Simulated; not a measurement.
# C (Fd-3m): V_C, q = 0

Wanted: the geometry of V_C at charge 0 in C (Fd-3m), and the states that it brings. We take a cell of 128 host atoms with 1 C taken out.

Calculated with an electronic-structure code; plane-wave PAW DFT, PBEsol; relaxation and single points of a defect supercell.

## Step 1: Set-up

The cell holds 127 atoms: 127 C. Cell: a = 10.052 Å, b = 10.052 Å, c = 10.052 Å, α = 60.0°, β = 60.0°, γ = 60.0°. It derives from C (space group Fd-3m). Nearest the centre at fractional (0.500, 0.500, 0.500): C85 at 1.54 Å, C54 at 1.54 Å, C78 at 1.54 Å, C84 at 1.54 Å, C77 at 2.51 Å, C53 at 2.51 Å, C55 at 2.51 Å, C83 at 2.51 Å.

The host's dielectric constants go in as inputs: 5.87 for the electrons alone, 5.87 with the ions, from a response run on this crystal (DFPT, PBEsol) at that run's own cell.

The cell's shortest repeat is 10.1 Å.

The run is spin-polarised, with the moment locked to 2 μB.

## Step 2: Geometry, PBEsol

Each atom starts 0.05 Å or so off its site in a random direction: a symmetric start keeps its symmetry, and would miss off-centre moves and Jahn–Teller distortions. Forces are taken at one point at (¼, ¼, ¼). The moment is locked at 2 μB to get this spin state; other moments, where tried, are runs of their own.

q0_M2.relax/input.yaml reads:

```yaml
crystal:
  lattice:
    - [0.0, 1.77688093, 1.77688093]
    - [1.77688093, 0.0, 1.77688093]
    - [1.77688093, 1.77688093, 0.0]
  atoms:
    - { symbol: C, position: [0.0, 0.0, 0.0] }
    - { symbol: C, position: [0.25, 0.25, 0.25] }
  supercell: [4, 4, 4]
  defects: [{ vacancy: 84 }]
basis:
  ecutwfc: 420
  xc_grid: 2
hamiltonian:
  xc: pbesol
  pseudopotentials: { kind: paw, paw: { folder: soft_1 }, xc_functional: pbe }
kpoints:
  mp_grid: { grid: [1, 1, 1], shift: [0.25, 0.25, 0.25] }
magnetization:
  spin_polarized: true
  initial_magnetization: 2
  spin_locking: { lock_magnetization: hard }
scf:
  occupations: { method: fixed }
  max_iter: 100
output:
  forces: true
  charged_corrections: { epsilon: 5.87, static_epsilon: 5.87 }
relax:
  f_tol: 0.02
  max_steps: 80
  random_displacement: { amplitude: 0.05, seed: 2444 }
checkpoint:
  write: "../q0_M2.relax.run"
  compress: false
  write_wavefunctions: true
  write_every: 100000
```

Run with:

```console
dft run input.yaml --threads 8 --pin off --max-ram 15073MiB --backend cpu --events-out ev --progress --plain --runs-dir out
```

Numbers of over 12 decimals in the logs are rounded to 6 here.

Log:

```text
[... repeated set-up lines and file paths are left out, and long positions are rounded to six places ...]
Engine: dft, aarch64-unknown-linux-gnu
Pseudopotentials: kind: paw
Pseudopotential: C, paw, valence charge 4, recommended cutoff 420 eV (normal), soft_1/C.paw
Functional definition: PBEsol
  exchange = pbesol_x
  correlation = pbesol_c
Crystal: 127 atoms, lattice volume = 718.100 Å³
Basis set: ecut = 420 eV, 14163 PW (Γ), exchange–correlation on 144×144×144 points (8 copies of the dense FFT grid, shifted against one another)
Bands: 382, of which v1, the nominal top of the filled ones, is band 254 counted from 1 (253 counted from 0)
Symmetry: 1 space group operations
k-points: 1
Non-local potential: C, projectors of the file, l = 0: 2, l = 1: 2, l = 2: 1
PAW form: soft (Blöchl's): semilocal exchange-correlation on the pseudo side does not see the compensation charge
PAW frozen core: C, regenerated for the run's functional, and the local potential with it (the file was generated under x = pbe(κ = 0.804, μ = 0.219515), c = pbe(β = 0.066725))
PAW one-centre angular grid: C, 110 points (default); XC on 64 Gauss nodes
Initial density: superposition of atomic densities (chi_scale 0.1, normalization cell)
Starting moments: Σ|m| = 2 μB on 127 of 127 sites
Initial wavefunctions: pseudopotential atomic-orbital guess
Functional: x = pbesol(κ = 0.804, μ = 0.123457), c = pbesol(β = 0.046)
SCF iter   1: F=—  HF=-31345.770216 eV  |F-HF|=—  |Δ(HF+E_count)|=         —  Δρ=7.03e-2 (↑7.02e-2 ↓7.03e-2)  dr2=9.75e1  dr2_m=6.11e-1  M=2.000 μB ∫|m|=2.004 μB  β_m=0.30  ethr=3.10e-3  ⟨swp⟩=5.0  Hψ=2588  notcnv=0  defer=242
preconditioner: auto → Resta (q_TF=auto, 2.575 Å⁻¹)  ε∞=4.3  [insulator: Δε(μ)=0.111 eV  Ē_g=17.142 eV  n_scr=180 (ndim 8)  ℏωp=31.2 eV  f_vac=0.000  ε∞_Penn≈4.3]
spin=Collinear: Resta preconditioning applied to the charge; magnetization (m = ρ↑ − ρ↓) channel mixes plain (no charge-response kernel on spin).
SCF iter   2: F=—  HF=-31328.347711 eV  |F-HF|=—  |Δ(HF+E_count)|=    1.74e1  Δρ=5.15e-2 (↑5.15e-2 ↓5.10e-2)  dr2=5.28e1  dr2_m=3.85e-1  M=2.000 μB ∫|m|=2.014 μB  β_m=0.65  ethr=3.10e-3  ⟨swp⟩=3.0  Hψ=1300  notcnv=0  defer=244
SCF iter   3: F=—  HF=-31313.396732 eV  |F-HF|=—  |Δ(HF+E_count)|=    1.50e1  Δρ=3.19e-2 (↑3.19e-2 ↓1.47e-2)  dr2=2.30e1  dr2_m=6.47e-1  M=2.000 μB ∫|m|=2.094 μB  β_m=0.51  ethr=3.10e-3  ⟨swp⟩=3.5  Hψ=1056  notcnv=0  defer=250
SCF iter   4: F=—  HF=-31309.401835 eV  |F-HF|=—  |Δ(HF+E_count)|=    3.99e0  Δρ=1.95e-2 (↑1.95e-2 ↓5.13e-3)  dr2=6.10e0  dr2_m=4.04e-1  M=2.000 μB ∫|m|=2.154 μB  β_m=0.65  ethr=3.10e-3  ⟨swp⟩=3.0  Hψ=808  notcnv=0  defer=251
SCF iter   5: F=—  HF=-31308.638563 eV  |F-HF|=—  |Δ(HF+E_count)|=   7.63e-1  Δρ=3.22e-3 (↑3.22e-3 ↓2.29e-3)  dr2=1.86e-1  dr2_m=1.01e-2  M=2.000 μB ∫|m|=2.177 μB  β_m=0.76  ethr=1.20e-3  ⟨swp⟩=3.5  Hψ=721  notcnv=0  defer=251
SCF iter   6: F=—  HF=-31308.716789 eV  |F-HF|=—  |Δ(HF+E_count)|=   7.82e-2  Δρ=9.35e-3 (↑9.35e-3 ↓1.19e-3)  dr2=1.01e0  dr2_m=1.42e-1  M=2.000 μB ∫|m|=2.202 μB  β_m=0.76  ethr=3.66e-5  ⟨swp⟩=3.0  Hψ=1004  notcnv=0  defer=252
SCF iter   7: F=—  HF=-31308.696986 eV  |F-HF|=—  |Δ(HF+E_count)|=   1.98e-2  Δρ=3.69e-3 (↑3.69e-3 ↓7.23e-4)  dr2=1.25e-1  dr2_m=2.85e-2  M=2.000 μB ∫|m|=2.202 μB  β_m=0.82  ethr=3.66e-5  ⟨swp⟩=3.0  Hψ=802  notcnv=0  defer=252
SCF iter   8: F=—  HF=-31308.708367 eV  |F-HF|=—  |Δ(HF+E_count)|=   1.14e-2  Δρ=3.91e-3 (↑3.91e-3 ↓2.75e-4)  dr2=1.54e-1  dr2_m=2.77e-2  M=2.000 μB ∫|m|=2.206 μB  β_m=0.91  ethr=2.47e-5  ⟨swp⟩=2.5  Hψ=564  notcnv=0  defer=252
SCF iter   9: F=—  HF=-31308.712206 eV  |F-HF|=—  |Δ(HF+E_count)|=   3.84e-3  Δρ=1.66e-3 (↑1.66e-3 ↓1.78e-4)  dr2=2.74e-2  dr2_m=5.02e-3  M=2.000 μB ∫|m|=2.218 μB  β_m=0.95  ethr=2.47e-5  ⟨swp⟩=3.0  Hψ=729  notcnv=0  defer=252
SCF iter  10: F=—  HF=-31308.713185 eV  |F-HF|=—  |Δ(HF+E_count)|=   9.79e-4  Δρ=2.50e-4 (↑2.50e-4 ↓1.46e-4)  dr2=1.06e-3  dr2_m=1.10e-4  M=2.000 μB ∫|m|=2.243 μB  β_m=0.91  ethr=5.39e-6  ⟨swp⟩=3.0  Hψ=923  notcnv=0  defer=252
SCF iter  11: F=—  HF=-31308.712432 eV  |F-HF|=—  |Δ(HF+E_count)|=   7.54e-4  Δρ=1.23e-4 (↑1.23e-4 ↓2.98e-5)  dr2=1.85e-4  dr2_m=2.45e-5  M=2.000 μB ∫|m|=2.243 μB  β_m=0.94  ethr=2.08e-7  ⟨swp⟩=2.0  Hψ=970  notcnv=0  defer=247
SCF iter  12: F=—  HF=-31308.712425 eV  |F-HF|=—  |Δ(HF+E_count)|=   6.40e-6  Δρ=2.15e-5 (↑2.15e-5 ↓1.62e-5)  dr2=8.03e-6  dr2_m=1.14e-6  M=2.000 μB ∫|m|=2.242 μB  β_m=0.88  ethr=1.97e-9  ⟨swp⟩=2.0  Hψ=2119  notcnv=0
SCF iter  13: F=-31308.712425 eV  HF=-31308.712425 eV  |F-HF|=3.51e-7  |Δ(HF+E_count)|=   3.85e-7  Δρ=9.43e-6 (↑9.43e-6 ↓3.38e-6)  dr2=6.53e-7  dr2_m=2.13e-7  M=2.000 μB ∫|m|=2.243 μB  ethr=1.58e-9  ⟨swp⟩=4.0  Hψ=1557  notcnv=0
SCF 1 converged in 13 iterations: F = -31308.712425 eV  dr2 = 6.53e-7
  greatest PAW one-centre occupation: 0.684 electrons in one spin orbital (limit 2), on the C atom at site 84 (counted from 0), in its partial waves of l = 0
relax step   1: F+E_penalty+E_count = -31308.71242451 eV  Δ(F+E_penalty+E_count) = +0.000e0 eV  max|allowed force component| = 3.469e0 eV/Å  Δτ_max = 0.0000 Å  (13 SCF iters, dr2 threshold 1.00e-5 eV, accepted)
[... the SCF cycles and remarks between the steps are left out from here to the last step ...]
relax step   2: F+E_penalty+E_count = -31314.86934583 eV  Δ(F+E_penalty+E_count) = -6.157e0 eV  max|allowed force component| = 1.767e0 eV/Å  Δτ_max = 0.1152 Å  (9 SCF iters, dr2 threshold 1.00e-4 eV, accepted)
relax step   3: F+E_penalty+E_count = -31316.36427114 eV  Δ(F+E_penalty+E_count) = -1.495e0 eV  max|allowed force component| = 2.497e-1 eV/Å  Δτ_max = 0.0554 Å  (9 SCF iters, dr2 threshold 1.00e-4 eV, accepted)
relax step   4: F+E_penalty+E_count = -31315.85974679 eV  Δ(F+E_penalty+E_count) = +5.045e-1 eV  max|allowed force component| = 2.157e0 eV/Å  Δτ_max = 0.0994 Å  (10 SCF iters, dr2 threshold 3.90e-6 eV, rejected (line search))
relax step   5: F+E_penalty+E_count = -31316.37594003 eV  Δ(F+E_penalty+E_count) = -1.167e-2 eV  max|allowed force component| = 3.444e-2 eV/Å  Δτ_max = 0.0151 Å  (13 SCF iters, accepted)
relax step   6: F+E_penalty+E_count = -31316.37664658 eV  Δ(F+E_penalty+E_count) = -7.065e-4 eV  max|allowed force component| = 1.370e-2 eV/Å  Δτ_max = 0.0022 Å  (9 SCF iters, accepted)
relax step   7: F+E_penalty+E_count = -31316.37668190 eV  Δ(F+E_penalty+E_count) = -3.532e-5 eV  max|allowed force component| = 6.093e-3 eV/Å  Δτ_max = 0.0006 Å  (8 SCF iters, accepted)
SCF iter   1: F=—  HF=-31316.377408 eV  |F-HF|=—  |Δ(HF+E_count)|=         —  Δρ=9.64e-5 (↑9.64e-5 ↓2.25e-5)  dr2=1.11e-4  dr2_m=1.58e-5  M=2.000 μB ∫|m|=2.284 μB  β_m=0.30  ethr=9.18e-8  ⟨swp⟩=4.0  Hψ=951  notcnv=0  defer=240
SCF iter   2: F=—  HF=-31316.377406 eV  |F-HF|=—  |Δ(HF+E_count)|=   1.29e-6  Δρ=3.86e-5 (↑3.86e-5 ↓2.29e-5)  dr2=3.64e-5  dr2_m=1.05e-6  M=2.000 μB ∫|m|=2.284 μB  β_m=0.26  ethr=2.19e-8  ⟨swp⟩=2.0  Hψ=828  notcnv=0  defer=240
SCF iter   3: F=—  HF=-31316.376692 eV  |F-HF|=—  |Δ(HF+E_count)|=   7.15e-4  Δρ=2.56e-5 (↑2.56e-5 ↓1.55e-5)  dr2=4.92e-6  dr2_m=1.59e-6  M=2.000 μB ∫|m|=2.284 μB  β_m=0.47  ethr=7.17e-9  ⟨swp⟩=2.0  Hψ=619  notcnv=0  defer=240
SCF iter   4: F=—  HF=-31316.376692 eV  |F-HF|=—  |Δ(HF+E_count)|=   1.73e-7  Δρ=1.08e-5 (↑1.08e-5 ↓6.30e-6)  dr2=4.57e-7  dr2_m=3.77e-7  M=2.000 μB ∫|m|=2.284 μB  β_m=0.52  ethr=9.68e-10  ⟨swp⟩=2.0  Hψ=901  notcnv=0  defer=240
SCF iter   5: F=—  HF=-31316.376692 eV  |F-HF|=—  |Δ(HF+E_count)|=   3.41e-7  Δρ=1.06e-5 (↑1.06e-5 ↓3.09e-6)  dr2=7.00e-7  dr2_m=2.85e-7  M=2.000 μB ∫|m|=2.284 μB  β_m=0.52  ethr=1.97e-11  ⟨swp⟩=4.0  Hψ=1848  notcnv=0
SCF iter   6: F=—  HF=-31316.376692 eV  |F-HF|=—  |Δ(HF+E_count)|=   2.29e-7  Δρ=8.43e-6 (↑8.43e-6 ↓9.46e-7)  dr2=8.13e-7  dr2_m=1.30e-7  M=2.000 μB ∫|m|=2.284 μB  β_m=0.59  ethr=9.00e-11  ⟨swp⟩=2.5  Hψ=969  notcnv=0  defer=240
iter 7 did not close the SCF: its close was put off for a magnetic moment that had not settled (scf_convergence_deferred on its scf_iter line)
SCF iter   7: F=-31316.376692 eV  HF=-31316.376692 eV  |F-HF|=9.95e-9  |Δ(HF+E_count)|=   1.50e-8  Δρ=1.43e-6 (↑1.43e-6 ↓6.11e-7)  dr2=1.72e-8  dr2_m=5.85e-9  M=2.000 μB ∫|m|=2.284 μB  β_m=0.80  ethr=1.97e-11  ⟨swp⟩=2.0  Hψ=1989  notcnv=0
SCF iter   8: F=-31316.376692 eV  HF=-31316.376692 eV  |F-HF|=1.16e-10  |Δ(HF+E_count)|=   4.69e-9  Δρ=2.70e-7 (↑2.70e-7 ↓1.30e-7)  dr2=4.03e-10  dr2_m=2.09e-10  M=2.000 μB ∫|m|=2.284 μB  ethr=3.39e-12  ⟨swp⟩=1.0  Hψ=1745  notcnv=0
SCF 8 converged in 8 iterations: F = -31316.376692 eV  dr2 = 4.03e-10
relax step   8: F+E_penalty+E_count = -31316.37669237 eV  Δ(F+E_penalty+E_count) = -1.047e-5 eV  max|allowed force component| = 2.465e-3 eV/Å  Δτ_max = 0.0005 Å  (8 SCF iters, accepted)
NSCF: frozen V_eff on 1 k-points
the band table was solved once a step of the walk had ended and its energy, with any forces and stress, was formed, with the checks that follow a solve (3673 applications of the Hamiltonian). They found nothing against the state; [...]
SCF converged after 8 iterations
Stability checked in part: among states of this total moment the steps that led to this state did not find it unstable. No probe was made; neither looks for a lower state of another moment (fixed_total_moment; see scf.lower_state_search)
Magnetization: 2.0000 μB (255.0000 up, 253.0000 down)
Absolute magnetization: 2.2874 μB (∫|ρ↑−ρ↓|, with the PAW one-centre terms)
Spin contamination: 0.0249 ħ² per cell (⟨S²⟩ above its minimum at these occupations)
Per-site moments (μB) at R_I (Å): [(-0.00013331, 0.634543), (0.000596764, 0.634585), (-0.000130313, 0.634523), [... 124 left out ...]
Free energy (F): -31316.376692 eV
Harris-Foulkes:  -31316.376692 eV  (|F-HF|=1.16e-10)
Internal energy: -31316.376692 eV  (E = F + TS)
E sigma→0 (E₀):  -31316.376692 eV
Fermi energy:    14.676021 (↑ 14.676021, ↓ 12.980428) eV
--- Per-component energies (eV) ---
  E_band       = 2198.831319
  E_kinetic    = 11433.383388
  E_local      = -7194.708584  (includes V_loc(G=0)·N_el)
  E_nonlocal   = 2919.048684
  E_hartree    = 1748.740599
  E_xc         = -6023.925544
  E_vxc        = -7462.769467  (∫ρ·V_xc dr)
  E_paw        = -12203.355694  (= ΣΔE_a)
  E_vpaw       = -993.606514  (= ΣTr[D̂ρ^β])
  E_aug_tail   = 0.002587  (compensation charges beyond the density's cutoff)
  E_ewald      = -21998.241890
  E_core_change = 2.679762  (= ΣΔE_core)
  E_smearing   = -0.000000  (= −TS)
  E_closure    = -0.000000  (closes the sum)
  Σ components = -31316.376692   (vs F -31316.376692, Δ=0.00e0)
--- Forces (eV/Å), atoms counted from 1 ---
  atom   1  C      0.00004378    -0.00020446    -0.00024780
  atom   2  C      0.00035302     0.00037905     0.00049466
  [... 50 atoms left out ...]
  atom  53  C     -0.00026473    -0.00067914     0.00104788
  atom  54  C      0.00011445     0.00245018    -0.00184736
  atom  55  C      0.00028249    -0.00139748     0.00001280
  [... 5 atoms left out ...]
  atom  61  C     -0.00089573     0.00026055     0.00164919
  [... 16 atoms left out ...]
  atom  78  C      0.00110228    -0.00028061    -0.00117202
  atom  79  C      0.00048843    -0.00100987     0.00122203
  [... 4 atoms left out ...]
  atom  84  C     -0.00179798     0.00159523     0.00045819
  atom  85  C      0.00032220     0.00006658    -0.00051411
  [... 6 atoms left out ...]
  atom  92  C     -0.00021082    -0.00038566     0.00092717
  [... 15 atoms left out ...]
  atom 108  C      0.00102009    -0.00187734     0.00246533
  [... 19 atoms left out ...]
  max |Σ_I F_I| component: 1.09e-5 eV/Å
--- Band table (eV) ---
  k-point 0 ↑: bands = ["-8.1847", "-7.3212", "-6.7766", "-6.7683", [... 374 left out ...] "24.1718", "24.3448", "24.3499", "24.3605"]
  k-point 0 ↓: bands = ["-8.1715", "-7.3086", "-6.7675", "-6.7539", [... 374 left out ...] "24.2133", "24.3570", "24.3612", "24.3685"]
--- Relaxed structure (8 steps of the walk, 7 accepted, 0 SCFs on fresh bases) ---
  F+E_penalty+E_count = -31316.37669237 eV   max|allowed force component| = 2.465e-3 eV/Å
  atoms:
    - { symbol: C, position: [-0.000331, -5.536852973598452e-5, -5.857545559376988e-5] }
    - { symbol: C, position: [0.062142, 0.062554, 0.062547] }
    [... 50 atoms left out ...]
    - { symbol: C, position: [0.251860, 0.499350, 0.499336] }
    - { symbol: C, position: [0.301453, 0.565054, 0.564971] }
    - { symbol: C, position: [0.253965, 0.498784, 0.747147] }
    [... 5 atoms left out ...]
    - { symbol: C, position: [0.253918, 0.747193, 0.498775] }
    [... 16 atoms left out ...]
    - { symbol: C, position: [0.564375, 0.297800, 0.569463] }
    - { symbol: C, position: [0.499908, 0.249593, 0.749778] }
    [... 4 atoms left out ...]
    - { symbol: C, position: [0.564296, 0.569477, 0.297858] }
    - { symbol: C, position: [0.567790, 0.567915, 0.567913] }
    [... 6 atoms left out ...]
    - { symbol: C, position: [0.500716, 0.748736, 0.500211] }
    [... 15 atoms left out ...]
    - { symbol: C, position: [0.746983, 0.252551, 0.500446] }
    [... 19 atoms left out ...]
```

It took 5.5 min on 8 threads of Arm Neoverse N1, shared host; peak memory 3.3 GiB.

The steps of the relaxation:

```
step  energy less that of the first step (eV)  largest force component (eV/Å)
   1                                   0.0000                          3.4685
   2                                  -6.1569                          1.7667
   3                                  -7.6518                          0.2497
   4                                  -7.1473                          2.1570
   5                                  -7.6635                          0.0344
   6                                  -7.6642                          0.0137
   7                                  -7.6643                          0.0061
   8                                  -7.6643                          0.0025
```

Relaxation step 4 was tried and not accepted.

The atoms that moved most (Å, from the sites as typed, ahead of the random displacement, the mean shift of all atoms taken out):

```
atom      dx      dy      dz  length
 C85   0.077   0.078   0.078   0.135
 C78  -0.055   0.065  -0.089   0.123
 C84  -0.054  -0.089   0.064   0.123
 C54   0.036  -0.059  -0.058   0.091
 C55  -0.028   0.010   0.021   0.037
 C61  -0.028   0.021   0.010   0.037
C114   0.022  -0.001  -0.017   0.028
C108   0.022  -0.016  -0.001   0.027
```

The largest force component ends at 0.0025 eV/Å, within the tolerance of 0.02 eV/Å. The energy fell by 7.66 eV, counted from the randomly displaced start.

Neighbours of the ideal centre at the end:

```
atom  distance (Å)
 C54         1.630
 C84         1.659
 C78         1.660
 C85         1.671
 C55         2.479
 C61         2.479
C114         2.484
C108         2.485
 C53         2.501
 C92         2.505
 C86         2.505
C116         2.505
 C83         2.507
 C77         2.507
 C90         2.514
 C79         2.514
```

(Continued in part 2 of 2.)

[Logs are printed without paths, hosts, clocks, repeated set-up lines and the standing remarks that a program may print on its own settings, such as how far it seeks lower states.]

[Hosts, paths, dates, database ids (printed as entryN), source tags and the programs' standing remarks are cut or masked in the printed files.]

[A defect's name tells the site on which it was built; relaxed atoms can leave that site.]

[For some hosts the program warned that the k-mesh of the response run may be too coarse for force constants and the static dielectric constant; such warnings are not shown here.]
